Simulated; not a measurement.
**Sb_Li (site 1) in Li5SbO5 (C2/m), charge +2**

How does the lattice of Li5SbO5 (C2/m) respond to Sb_Li (site 1) at charge +2, and which states lie at the filling edge? The model is a cell of 88 host atoms with 1 Li taken out and 1 Sb put in.

Method: plane-wave PAW DFT, PBEsol; relaxation and single points of a defect supercell at fixed charge in a uniform background.

## (1) Starting point

The cell holds 88 atoms: 39 Li, 9 Sb and 40 O. Its edges and angles: a = 10.478 Å, b = 10.478 Å, c = 11.601 Å, α = 107.4°, β = 107.4°, γ = 45.2°. It derives from Li5SbO5 (space group C2/m). Nearest the centre at fractional (0.656, 0.656, 0.570): Sb81 at 0.00 Å, O73 at 2.00 Å, O66 at 2.05 Å, O44 at 2.05 Å, O87 at 2.07 Å, O85 at 2.22 Å, Li47 at 2.62 Å, Li25 at 2.62 Å. The cell carries charge +2.

The host's dielectric constants go in as inputs: (3.28, 3.42, 3.24) for the electrons alone, principal values (10.17, 11.71, 14.19) with the ions, from a response run on this crystal (DFPT, PBEsol) at that run's own cell.

The cell's shortest repeat is 8.1 Å.

## (2) Relaxing the atoms, PBEsol

Each atom starts 0.05 Å or so off its site in a random direction: a symmetric start keeps its symmetry, and would miss off-centre moves and Jahn–Teller distortions. Forces are taken at one point at (¼, ¼, ¼). The cell holds 2 electrons fewer than the neutral one, with a uniform background that keeps it neutral on the whole.

The input, qp2.relax/input.yaml:

```yaml
crystal:
  lattice:
    - [9.67252098, -4.02857631, -0.00426999]
    - [9.67252098, 4.02857631, -0.00426999]
    - [-3.76185093, 0.0, 10.97365032]
  atoms:
    - { symbol: Li, position: [0.14416166, 0.14416166, 0.32854629] }
    - { symbol: Li, position: [0.0, 0.0, 0.25] }
    - { symbol: Li, position: [0.34427385, 0.34427385, 0.43001391] }
    - { symbol: Li, position: [0.15572615, 0.15572615, 0.06998609] }
    - { symbol: Li, position: [0.35583834, 0.35583834, 0.17145371] }
    - { symbol: Sb, position: [0.0, 0.0, 0.0] }
    - { symbol: O, position: [0.07251339, 0.07251339, 0.41288109] }
    - { symbol: O, position: [0.25, 0.25, 0.0] }
    - { symbol: O, position: [0.42104472, 0.42104472, 0.34073076] }
    - { symbol: O, position: [0.07895528, 0.07895528, 0.15926924] }
    - { symbol: O, position: [0.42748661, 0.42748661, 0.08711891] }
    - { symbol: Li, position: [0.14416166, 0.14416166, 0.82854629] }
    - { symbol: Li, position: [0.0, 0.0, 0.75] }
    - { symbol: Li, position: [0.34427385, 0.34427385, 0.93001391] }
    - { symbol: Li, position: [0.15572615, 0.15572615, 0.56998609] }
    - { symbol: Li, position: [0.35583834, 0.35583834, 0.67145371] }
    - { symbol: Sb, position: [0.0, 0.0, 0.5] }
    - { symbol: O, position: [0.07251339, 0.07251339, 0.91288109] }
    - { symbol: O, position: [0.25, 0.25, 0.5] }
    - { symbol: O, position: [0.42104472, 0.42104472, 0.84073076] }
    - { symbol: O, position: [0.07895528, 0.07895528, 0.65926924] }
    - { symbol: O, position: [0.42748661, 0.42748661, 0.58711891] }
    - { symbol: Li, position: [0.14416166, 0.64416166, 0.32854629] }
    - { symbol: Li, position: [0.0, 0.5, 0.25] }
    - { symbol: Li, position: [0.34427385, 0.84427385, 0.43001391] }
    - { symbol: Li, position: [0.15572615, 0.65572615, 0.06998609] }
    - { symbol: Li, position: [0.35583834, 0.85583834, 0.17145371] }
    - { symbol: Sb, position: [0.0, 0.5, 0.0] }
    - { symbol: O, position: [0.07251339, 0.57251339, 0.41288109] }
    - { symbol: O, position: [0.25, 0.75, 0.0] }
    - { symbol: O, position: [0.42104472, 0.92104472, 0.34073076] }
    - { symbol: O, position: [0.07895528, 0.57895528, 0.15926924] }
    - { symbol: O, position: [0.42748661, 0.92748661, 0.08711891] }
    - { symbol: Li, position: [0.14416166, 0.64416166, 0.82854629] }
    - { symbol: Li, position: [0.0, 0.5, 0.75] }
    - { symbol: Li, position: [0.34427385, 0.84427385, 0.93001391] }
    - { symbol: Li, position: [0.15572615, 0.65572615, 0.56998609] }
    - { symbol: Li, position: [0.35583834, 0.85583834, 0.67145371] }
    - { symbol: Sb, position: [0.0, 0.5, 0.5] }
    - { symbol: O, position: [0.07251339, 0.57251339, 0.91288109] }
    - { symbol: O, position: [0.25, 0.75, 0.5] }
    - { symbol: O, position: [0.42104472, 0.92104472, 0.84073076] }
    - { symbol: O, position: [0.07895528, 0.57895528, 0.65926924] }
    - { symbol: O, position: [0.42748661, 0.92748661, 0.58711891] }
    - { symbol: Li, position: [0.64416166, 0.14416166, 0.32854629] }
    - { symbol: Li, position: [0.5, 0.0, 0.25] }
    - { symbol: Li, position: [0.84427385, 0.34427385, 0.43001391] }
    - { symbol: Li, position: [0.65572615, 0.15572615, 0.06998609] }
    - { symbol: Li, position: [0.85583834, 0.35583834, 0.17145371] }
    - { symbol: Sb, position: [0.5, 0.0, 0.0] }
    - { symbol: O, position: [0.57251339, 0.07251339, 0.41288109] }
    - { symbol: O, position: [0.75, 0.25, 0.0] }
    - { symbol: O, position: [0.92104472, 0.42104472, 0.34073076] }
    - { symbol: O, position: [0.57895528, 0.07895528, 0.15926924] }
    - { symbol: O, position: [0.92748661, 0.42748661, 0.08711891] }
    - { symbol: Li, position: [0.64416166, 0.14416166, 0.82854629] }
    - { symbol: Li, position: [0.5, 0.0, 0.75] }
    - { symbol: Li, position: [0.84427385, 0.34427385, 0.93001391] }
    - { symbol: Li, position: [0.65572615, 0.15572615, 0.56998609] }
    - { symbol: Li, position: [0.85583834, 0.35583834, 0.67145371] }
    - { symbol: Sb, position: [0.5, 0.0, 0.5] }
    - { symbol: O, position: [0.57251339, 0.07251339, 0.91288109] }
    - { symbol: O, position: [0.75, 0.25, 0.5] }
    - { symbol: O, position: [0.92104472, 0.42104472, 0.84073076] }
    - { symbol: O, position: [0.57895528, 0.07895528, 0.65926924] }
    - { symbol: O, position: [0.92748661, 0.42748661, 0.58711891] }
    - { symbol: Li, position: [0.64416166, 0.64416166, 0.32854629] }
    - { symbol: Li, position: [0.5, 0.5, 0.25] }
    - { symbol: Li, position: [0.84427385, 0.84427385, 0.43001391] }
    - { symbol: Li, position: [0.65572615, 0.65572615, 0.06998609] }
    - { symbol: Li, position: [0.85583834, 0.85583834, 0.17145371] }
    - { symbol: Sb, position: [0.5, 0.5, 0.0] }
    - { symbol: O, position: [0.57251339, 0.57251339, 0.41288109] }
    - { symbol: O, position: [0.75, 0.75, 0.0] }
    - { symbol: O, position: [0.92104472, 0.92104472, 0.34073076] }
    - { symbol: O, position: [0.57895528, 0.57895528, 0.15926924] }
    - { symbol: O, position: [0.92748661, 0.92748661, 0.08711891] }
    - { symbol: Li, position: [0.64416166, 0.64416166, 0.82854629] }
    - { symbol: Li, position: [0.5, 0.5, 0.75] }
    - { symbol: Li, position: [0.84427385, 0.84427385, 0.93001391] }
    - { symbol: Sb, position: [0.65572615, 0.65572615, 0.56998609] }
    - { symbol: Li, position: [0.85583834, 0.85583834, 0.67145371] }
    - { symbol: Sb, position: [0.5, 0.5, 0.5] }
    - { symbol: O, position: [0.57251339, 0.57251339, 0.91288109] }
    - { symbol: O, position: [0.75, 0.75, 0.5] }
    - { symbol: O, position: [0.92104472, 0.92104472, 0.84073076] }
    - { symbol: O, position: [0.57895528, 0.57895528, 0.65926924] }
    - { symbol: O, position: [0.92748661, 0.92748661, 0.58711891] }
  host:
    repeats: [2, 2, 2]
    atoms:
      - { symbol: Li, position: [0.28832333, 0.28832333, 0.65709259] }
      - { symbol: Li, position: [0.0, 0.0, 0.5] }
      # ... 9 more atoms of the perfect host
total_charge: 2
basis:
  ecutwfc: 420
  xc_grid: 2
hamiltonian:
  xc: pbesol
kpoints:
  mp_grid: { grid: [1, 1, 1], shift: [0.25, 0.25, 0.25] }
scf:
  occupations: { method: fixed }
  max_iter: 80
output:
  forces: true
  charged_corrections:
    epsilon: [3.28, 3.42, 3.24]
    static_epsilon: [[14.06, 0.0, 0.71], [0.0, 11.71, 0.0], [0.71, 0.0, 10.3]]
    defect_position: [0.655726, 0.655726, 0.569986]
relax:
  f_tol: 0.02
  max_steps: 80
  random_displacement: { amplitude: 0.05, seed: 3038 }
checkpoint:
  write: "../qp2.relax.run"
  compress: false
  write_wavefunctions: true
  write_every: 100000
```

On the command line:

```sh
$ dft run input.yaml --threads 4 --pin off --max-ram 7536MiB --backend cpu --events-out ev --progress --plain --runs-dir out
```

Numbers of over 12 decimals in the logs are rounded to 6 here.

The log of the run:

```text
[... repeated set-up lines and file paths are left out, and long positions are rounded to six places ...]
Engine: dft, aarch64-unknown-linux-gnu
Pseudopotentials: kind: paw
Pseudopotential: Li, paw, valence charge 3, recommended cutoff 420 eV (normal), Li.paw
Pseudopotential: Sb, paw, valence charge 15, recommended cutoff 420 eV (normal), Sb.paw
Pseudopotential: O, paw, valence charge 6, recommended cutoff 420 eV (normal), O.paw
Functional definition: PBEsol
  exchange = pbesol_x
  correlation = pbesol_c
Crystal: 88 atoms, lattice volume = 855.080 Å³
Basis set: ecut = 420 eV, 16739 PW (Γ), exchange–correlation on 144×144×160 points (8 copies of the dense FFT grid, shifted against one another)
Bands: 333, of which v1, the nominal top of the filled ones, is band 245 counted from 1 (244 counted from 0)
Symmetry: 1 space group operations
k-points: 1
Non-local potential: Li, projectors of the file, l = 0: 3, l = 1: 2, l = 2: 1
Non-local potential: Sb, projectors of the file, l = 0: 2, l = 1: 2, l = 2: 2, l = 3: 2
Non-local potential: O, projectors of the file, l = 0: 2, l = 1: 2, l = 2: 1
PAW form: soft (Blöchl's): semilocal exchange-correlation on the pseudo side does not see the compensation charge
PAW frozen core: Sb, regenerated for the run's functional, and the local potential with it (the file was generated under x = pbe(κ = 0.804, μ = 0.219515), c = pbe(β = 0.066725))
PAW frozen core: O, regenerated for the run's functional, and the local potential with it (the file was generated under x = pbe(κ = 0.804, μ = 0.219515), c = pbe(β = 0.066725))
PAW one-centre angular grid: Li, 110 points (default); XC on 64 Gauss nodes
PAW one-centre angular grid: Sb, 590 points (default); XC on 64 Gauss nodes
PAW one-centre angular grid: O, 110 points (default); XC on 64 Gauss nodes
Initial density: superposition of atomic densities (neutral atoms scaled as one to the charged cell's electrons: chi_scale 0, normalization atom), corrected by the library's trained network
Initial wavefunctions: pseudopotential atomic-orbital guess
Functional: x = pbesol(κ = 0.804, μ = 0.123457), c = pbesol(β = 0.046)
SCF iter   1: F=—  HF=-88096.602324 eV  |F-HF|=—  |Δ(HF+E_count)|=         —  Δρ=8.93e-3  dr2=9.26e-1  ethr=1.77e-3  ⟨swp⟩=4.0  Hψ=1115  notcnv=0  defer=85
preconditioner: auto → Resta (q_TF=auto, 2.487 Å⁻¹)  ε∞=3.3  [insulator: Δε(μ)=2.013 eV  Ē_g=15.177 eV  n_scr=214 (ndim 8)  ℏωp=22.8 eV  f_vac=0.081  ε∞_Penn≈3.3]
SCF iter   2: F=—  HF=-88096.332019 eV  |F-HF|=—  |Δ(HF+E_count)|=   2.70e-1  Δρ=3.26e-3  dr2=1.42e-1  ethr=1.89e-4  ⟨swp⟩=3.0  Hψ=503  notcnv=0  defer=86
SCF iter   3: F=—  HF=-88096.290348 eV  |F-HF|=—  |Δ(HF+E_count)|=   4.17e-2  Δρ=1.58e-3  dr2=3.76e-2  ethr=2.90e-5  ⟨swp⟩=2.0  Hψ=412  notcnv=0  defer=86
SCF iter   4: F=—  HF=-88096.281648 eV  |F-HF|=—  |Δ(HF+E_count)|=   8.70e-3  Δρ=7.81e-4  dr2=6.13e-3  ethr=7.66e-6  ⟨swp⟩=3.0  Hψ=453  notcnv=0  defer=86
SCF iter   5: F=—  HF=-88096.280963 eV  |F-HF|=—  |Δ(HF+E_count)|=   6.85e-4  Δρ=3.43e-4  dr2=1.39e-3  ethr=1.25e-6  ⟨swp⟩=2.0  Hψ=504  notcnv=0  defer=86
SCF iter   6: F=—  HF=-88096.281291 eV  |F-HF|=—  |Δ(HF+E_count)|=   3.28e-4  Δρ=1.30e-4  dr2=1.87e-4  ethr=2.83e-7  ⟨swp⟩=2.0  Hψ=409  notcnv=0  defer=86
SCF iter   7: F=—  HF=-88096.281413 eV  |F-HF|=—  |Δ(HF+E_count)|=   1.22e-4  Δρ=1.02e-4  dr2=8.78e-5  ethr=3.81e-8  ⟨swp⟩=2.0  Hψ=410  notcnv=0  defer=86
SCF iter   8: F=-88096.281435 eV  HF=-88096.281429 eV  |F-HF|=6.19e-6  |Δ(HF+E_count)|=   1.54e-5  Δρ=2.43e-5  dr2=5.98e-6  ethr=2.04e-9  ⟨swp⟩=3.0  Hψ=1098  notcnv=0
SCF 1 converged in 8 iterations: F = -88096.281435 eV  dr2 = 5.98e-6
  greatest PAW one-centre occupation: 1.000 electrons in one spin orbital (limit 2), on the Li atom at site 36 (counted from 0), in its partial waves of l = 0
relax step   1: F+E_penalty+E_count = -88096.28143502 eV  Δ(F+E_penalty+E_count) = +0.000e0 eV  max|allowed force component| = 8.518e0 eV/Å  Δτ_max = 0.0000 Å  (8 SCF iters, dr2 threshold 1.00e-5 eV, accepted)
[... the SCF cycles and remarks between the steps are left out from here to the last step ...]
relax step   2: F+E_penalty+E_count = -88099.85687497 eV  Δ(F+E_penalty+E_count) = -3.575e0 eV  max|allowed force component| = 2.283e0 eV/Å  Δτ_max = 0.1952 Å  (7 SCF iters, dr2 threshold 1.00e-4 eV, accepted)
relax step   3: F+E_penalty+E_count = -88100.89451830 eV  Δ(F+E_penalty+E_count) = -1.038e0 eV  max|allowed force component| = 1.577e0 eV/Å  Δτ_max = 0.2000 Å  (7 SCF iters, dr2 threshold 1.00e-4 eV, accepted)
relax step   4: F+E_penalty+E_count = -88101.24760003 eV  Δ(F+E_penalty+E_count) = -3.531e-1 eV  max|allowed force component| = 1.112e0 eV/Å  Δτ_max = 0.1967 Å  (6 SCF iters, dr2 threshold 1.00e-4 eV, accepted)
relax step   5: F+E_penalty+E_count = -88101.28705422 eV  Δ(F+E_penalty+E_count) = -3.945e-2 eV  max|allowed force component| = 7.883e-1 eV/Å  Δτ_max = 0.1356 Å  (6 SCF iters, dr2 threshold 1.00e-4 eV, accepted)
relax step   6: F+E_penalty+E_count = -88101.30675761 eV  Δ(F+E_penalty+E_count) = -1.970e-2 eV  max|allowed force component| = 9.026e-1 eV/Å  Δτ_max = 0.2000 Å  (6 SCF iters, dr2 threshold 1.00e-4 eV, accepted)
relax step   7: F+E_penalty+E_count = -88101.41972254 eV  Δ(F+E_penalty+E_count) = -1.130e-1 eV  max|allowed force component| = 1.557e-1 eV/Å  Δτ_max = 0.1590 Å  (6 SCF iters, dr2 threshold 1.00e-4 eV, accepted)
relax step   8: F+E_penalty+E_count = -88101.42220847 eV  Δ(F+E_penalty+E_count) = -2.486e-3 eV  max|allowed force component| = 1.224e-1 eV/Å  Δτ_max = 0.0966 Å  (7 SCF iters, dr2 threshold 1.52e-6 eV, accepted)
relax step   9: F+E_penalty+E_count = -88101.42733806 eV  Δ(F+E_penalty+E_count) = -5.130e-3 eV  max|allowed force component| = 2.975e-2 eV/Å  Δτ_max = 0.0234 Å  (7 SCF iters, dr2 threshold 9.36e-7 eV, accepted)
relax step  10: F+E_penalty+E_count = -88101.43268848 eV  Δ(F+E_penalty+E_count) = -5.350e-3 eV  max|allowed force component| = 2.525e-2 eV/Å  Δτ_max = 0.0870 Å  (9 SCF iters, accepted)
relax step  11: F+E_penalty+E_count = -88101.40428673 eV  Δ(F+E_penalty+E_count) = +2.840e-2 eV  max|allowed force component| = 1.232e-1 eV/Å  Δτ_max = 0.1954 Å  (9 SCF iters, rejected (line search))
relax step  12: F+E_penalty+E_count = -88101.43358457 eV  Δ(F+E_penalty+E_count) = -8.961e-4 eV  max|allowed force component| = 8.249e-2 eV/Å  Δτ_max = 0.0977 Å  (9 SCF iters, accepted)
relax step  13: F+E_penalty+E_count = -88101.43655889 eV  Δ(F+E_penalty+E_count) = -2.974e-3 eV  max|allowed force component| = 3.013e-2 eV/Å  Δτ_max = 0.0138 Å  (5 SCF iters, dr2 threshold 4.90e-6 eV, accepted)
relax step  14: F+E_penalty+E_count = -88101.43429740 eV  Δ(F+E_penalty+E_count) = +2.261e-3 eV  max|allowed force component| = 1.398e-1 eV/Å  Δτ_max = 0.0297 Å  (8 SCF iters, rejected (line search))
relax step  15: F+E_penalty+E_count = -88101.43695111 eV  Δ(F+E_penalty+E_count) = -3.922e-4 eV  max|allowed force component| = 3.066e-2 eV/Å  Δτ_max = 0.0083 Å  (8 SCF iters, accepted)
relax step  16: F+E_penalty+E_count = -88101.43731744 eV  Δ(F+E_penalty+E_count) = -3.663e-4 eV  max|allowed force component| = 2.145e-2 eV/Å  Δτ_max = 0.0077 Å  (6 SCF iters, accepted)
SCF iter   1: F=—  HF=-88101.438292 eV  |F-HF|=—  |Δ(HF+E_count)|=         —  Δρ=7.25e-4  dr2=2.32e-3  ethr=6.74e-6  ⟨swp⟩=4.0  Hψ=593  notcnv=0  defer=86
SCF iter   2: F=—  HF=-88101.438031 eV  |F-HF|=—  |Δ(HF+E_count)|=   2.61e-4  Δρ=3.94e-4  dr2=7.81e-4  ethr=4.74e-7  ⟨swp⟩=1.0  Hψ=341  notcnv=0  defer=86
SCF iter   3: F=—  HF=-88101.437938 eV  |F-HF|=—  |Δ(HF+E_count)|=   9.25e-5  Δρ=1.67e-4  dr2=2.01e-4  ethr=1.59e-7  ⟨swp⟩=2.0  Hψ=409  notcnv=0  defer=83
SCF iter   4: F=—  HF=-88101.437861 eV  |F-HF|=—  |Δ(HF+E_count)|=   7.74e-5  Δρ=3.71e-5  dr2=6.24e-6  ethr=4.10e-8  ⟨swp⟩=2.0  Hψ=403  notcnv=0  defer=83
SCF iter   5: F=—  HF=-88101.437322 eV  |F-HF|=—  |Δ(HF+E_count)|=   5.39e-4  Δρ=1.56e-5  dr2=1.54e-6  ethr=1.27e-9  ⟨swp⟩=2.0  Hψ=495  notcnv=0  defer=83
SCF iter   6: F=—  HF=-88101.437322 eV  |F-HF|=—  |Δ(HF+E_count)|=   2.05e-7  Δρ=5.51e-6  dr2=2.02e-7  ethr=3.14e-10  ⟨swp⟩=2.0  Hψ=410  notcnv=0  defer=83
SCF iter   7: F=-88101.437322 eV  HF=-88101.437322 eV  |F-HF|=1.87e-8  |Δ(HF+E_count)|=   4.53e-8  Δρ=1.64e-6  dr2=1.99e-8  ethr=2.04e-11  ⟨swp⟩=4.0  Hψ=853  notcnv=0
SCF 17 converged in 7 iterations: F = -88101.437322 eV  dr2 = 1.99e-8
relax step  17: F+E_penalty+E_count = -88101.43732241 eV  Δ(F+E_penalty+E_count) = -4.972e-6 eV  max|allowed force component| = 1.381e-2 eV/Å  Δτ_max = 0.0230 Å  (7 SCF iters, accepted)
NSCF: frozen V_eff on 1 k-points
the band table was solved once a step of the walk had ended and its energy, with any forces and stress, was formed, with the checks that follow a solve (1532 applications of the Hamiltonian). They found nothing against the state; [...]
SCF converged after 7 iterations
Free energy (F): -88101.437322 eV
Harris-Foulkes:  -88101.437322 eV  (|F-HF|=1.87e-8)
Internal energy: -88101.437322 eV  (E = F + TS)
E sigma→0 (E₀):  -88101.437322 eV
Fermi energy:    5.622897 eV
--- Per-component energies (eV) ---
  E_band       = -5071.346958
  E_kinetic    = 9799.856866
  E_local      = -37546.502741  (includes V_loc(G=0)·N_el)
  E_nonlocal   = 3997.644686
  E_hartree    = 15164.420342
  E_xc         = -4592.798451
  E_vxc        = -5186.274070  (∫ρ·V_xc dr)
  E_paw        = -47436.844976  (= ΣΔE_a)
  E_vpaw       = -6465.008791  (= ΣTr[D̂ρ^β])
  E_aug_tail   = 0.098189  (compensation charges beyond the density's cutoff)
  E_ewald      = -27491.709467
  E_core_change = 4.398229  (= ΣΔE_core)
  E_smearing   = -0.000000  (= −TS)
  E_closure    = -0.000000  (closes the sum)
  E_deformation_potential = 33.623345  (in the stress; not in F)
  Σ components = -88101.437322   (vs F -88101.437322, Δ=0.00e0)
--- Forces (eV/Å), atoms counted from 1 ---
  atom   1  Li    -0.00022647    -0.00097384     0.00021888
  atom   2  Li    -0.00028861    -0.00024444    -0.00110378
  [... 22 atoms left out ...]
  atom  25  Li     0.00072107     0.00127560    -0.00001562
  [... 12 atoms left out ...]
  atom  38  Li     0.00090048     0.00202700     0.00216501
  [... 5 atoms left out ...]
  atom  44  O     -0.00199441     0.00085656     0.00065216
  [... 2 atoms left out ...]
  atom  47  Li     0.00011685     0.00014602    -0.00000639
  [... 12 atoms left out ...]
  atom  60  Li     0.00010803    -0.00269074     0.00127002
  [... 5 atoms left out ...]
  atom  66  O     -0.00354262    -0.00096533    -0.00002316
  [... 6 atoms left out ...]
  atom  73  O      0.00098188    -0.00053221     0.00459074
  [... 7 atoms left out ...]
  atom  81  Sb    -0.00450089    -0.00047493     0.01380756
  [... 3 atoms left out ...]
  atom  85  O     -0.00066912    -0.00001182    -0.00023466
  [... 1 atom left out ...]
  atom  87  O     -0.00016396     0.00099832    -0.00805996
  [... 1 atom left out ...]
  max |Σ_I F_I| component: 4.22e-5 eV/Å
--- Charged-cell corrections in eV (Makov–Payne, q = +2.000 e, ε = [[14.060, 0.000, 0.710], [0.000, 11.710, 0.000], [0.710, 0.000, 10.300]]) ---
  F (periodic)     = -88101.437322  (uncorrected; the corrections below are reported, never added to it)
  E_corr1          = +0.696501  (monopole, q²α_M/2ε̄L, of the cell on which ε is isotropic)
  F Makov-Payne    = -88100.740821  (F + E_corr1; no measured alignment; for a localised charge, not one spread in a band: unchecked)
  no potential alignment in this run, which stands beside a crystal: run the host's input off dft write-host-input, and read the two finished runs by dft place-levels (neither reads a slab, a wire or a sheet, whose cell leaves a vacuum)
--- Band table (eV) ---
  k-point 0: bands = ["-37.1727", "-37.1545", "-37.0210", "-37.0165", [... 325 left out ...] "17.5241", "17.5549", "17.6362", "17.6907"]
--- Relaxed structure (17 steps of the walk, 15 accepted, 0 SCFs on fresh bases) ---
  F+E_penalty+E_count = -88101.43732241 eV   max|allowed force component| = 1.381e-2 eV/Å
  atoms:
    - { symbol: Li, position: [0.141583, 0.139913, 0.320189] }
    - { symbol: Li, position: [0.003924, -0.006566, 0.246140] }
    [... 22 atoms left out ...]
    - { symbol: Li, position: [0.337723, 0.854273, 0.428120] }
    [... 12 atoms left out ...]
    - { symbol: Li, position: [0.322755, 0.873123, 0.678773] }
    [... 5 atoms left out ...]
    - { symbol: O, position: [0.413568, 0.939994, 0.583104] }
    [... 2 atoms left out ...]
    - { symbol: Li, position: [0.853247, 0.332582, 0.425324] }
    [... 12 atoms left out ...]
    - { symbol: Li, position: [0.869239, 0.335200, 0.684166] }
    [... 5 atoms left out ...]
    - { symbol: O, position: [0.937492, 0.415087, 0.581897] }
    [... 6 atoms left out ...]
    - { symbol: O, position: [0.586045, 0.593936, 0.448399] }
    [... 7 atoms left out ...]
    - { symbol: Sb, position: [0.674001, 0.673671, 0.619028] }
    [... 3 atoms left out ...]
    - { symbol: O, position: [0.739843, 0.739474, 0.493238] }
    [... 1 atom left out ...]
    - { symbol: O, position: [0.595290, 0.558644, 0.665691] }
    [... 1 atom left out ...]
```

The job ended after 4.3 min (4 threads of Arm Neoverse V1, shared host; peak memory 1.9 GiB).

[end of part 1 of 2]

[Logs are printed without paths, hosts, clocks, repeated set-up lines and the standing remarks that a program may print on its own settings, such as how far it seeks lower states.]

[Hosts, paths, dates, database ids (printed as entryN), source tags and the programs' standing remarks are cut or masked in the printed files.]

[A defect's name tells the site on which it was built; relaxed atoms can leave that site.]

[For some hosts the program warned that the k-mesh of the response run may be too coarse for force constants and the static dielectric constant; such warnings are not shown here.]
